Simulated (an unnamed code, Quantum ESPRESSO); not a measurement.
```
! title: Hf (Im-3m): from the cell to the phonon bands
! method: DFT LDA, scalar-relativistic, plane waves, PseudoDojo norm-conserving pseudopotentials
! program: Quantum ESPRESSO 7.5
! settings of one run: cutoff 58 Ry, 12×12×12 k-mesh, Marzari-Vanderbilt occupations, smearing width 0.02 Ry, response threshold 1.00e-18, electron phonon on, 4×4×4 q-mesh
! notes: This is not the structure that Hf takes at ambient pressure and room temperature (hexagonal, No. 194); it is a model or a phase of other conditions. These are harmonic frequencies at zero temperature: anharmonic shifts and linewidths and thermal expansion are left out. Spin-orbit coupling is left out, which can matter for the heavy elements here. In a metal the frequencies hang on the k mesh and the smearing, most of all near Kohn anomalies. No coupling constant is taken from ph.x, since the sums are unsound here: the spectrum is unstable, unfinished or interpolated from too coarse a mesh.
! space group after relaxation: Im-3m
! volume per atom: 20.1 Å³
! q mesh: 4×4×4
! lowest mode on the q mesh (acoustic ones at the zone centre apart): -81.9 cm⁻¹
! imaginary modes on the q mesh: yes
CELL_PARAMETERS angstrom
1.71382 1.71382 1.71382
-1.71382 1.71382 1.71382
-1.71382 -1.71382 1.71382
ATOMIC_POSITIONS crystal
Hf 0.00000 0.00000 0.00000
```

Wall times in the study that this comes from, which may hold more runs than are used here (LDA, Hf, 1 atom, cutoff 58 Ry), on shared hosts:

| program | run | k-mesh | q-mesh | hardware | runs | wall time |
| --- | --- | --- | --- | --- | --- | --- |
| Quantum ESPRESSO's pw.x | SCF | 8×8×8 | – | 4 MPI ranks of Arm Neoverse V1 | 1 | 2 s |
| Quantum ESPRESSO's pw.x | cell relaxation | 12×12×12 | – | 4 MPI ranks of Arm Neoverse V1 | 1 | 19 s |
| Quantum ESPRESSO's pw.x | SCF | 12×12×12 | – | 4 MPI ranks of Arm Neoverse V1 | 2 | 4.1 to 4.3 s each |
| Quantum ESPRESSO's pw.x | SCF | 24×24×24 | – | 4 MPI ranks of Arm Neoverse V1 | 1 | 15 s |
| Quantum ESPRESSO's ph.x | phonons by linear response | 12×12×12 | 4×4×4 | 4 MPI ranks of Arm Neoverse V1 | 1 | 18 min |
| Quantum ESPRESSO's q2r.x | real-space force constants | 12×12×12 | 4×4×4 | 1 thread of Arm Neoverse V1 | 1 | 0.47 s |
| Quantum ESPRESSO's matdyn.x | phonon dispersion | 12×12×12 | 4×4×4 | 1 thread of Arm Neoverse V1 | 1 | 0.46 s |
| Quantum ESPRESSO's matdyn.x | phonon density of states, Eliashberg function | 12×12×12 | 4×4×4 | 1 thread of Arm Neoverse V1 | 1 | 11 s |

Each time is that of one step. Some steps read the files of earlier runs, which need not all be listed here.

[Host names and launcher messages were left out of these logs when they were recorded.]

[Logs are printed without paths, hosts, clocks, repeated set-up lines and the standing remarks that a program may print on its own settings, such as how far it seeks lower states.]

[Hosts, paths, dates, database ids (printed as entryN), source tags and the programs' standing remarks are cut or masked in the printed files.]
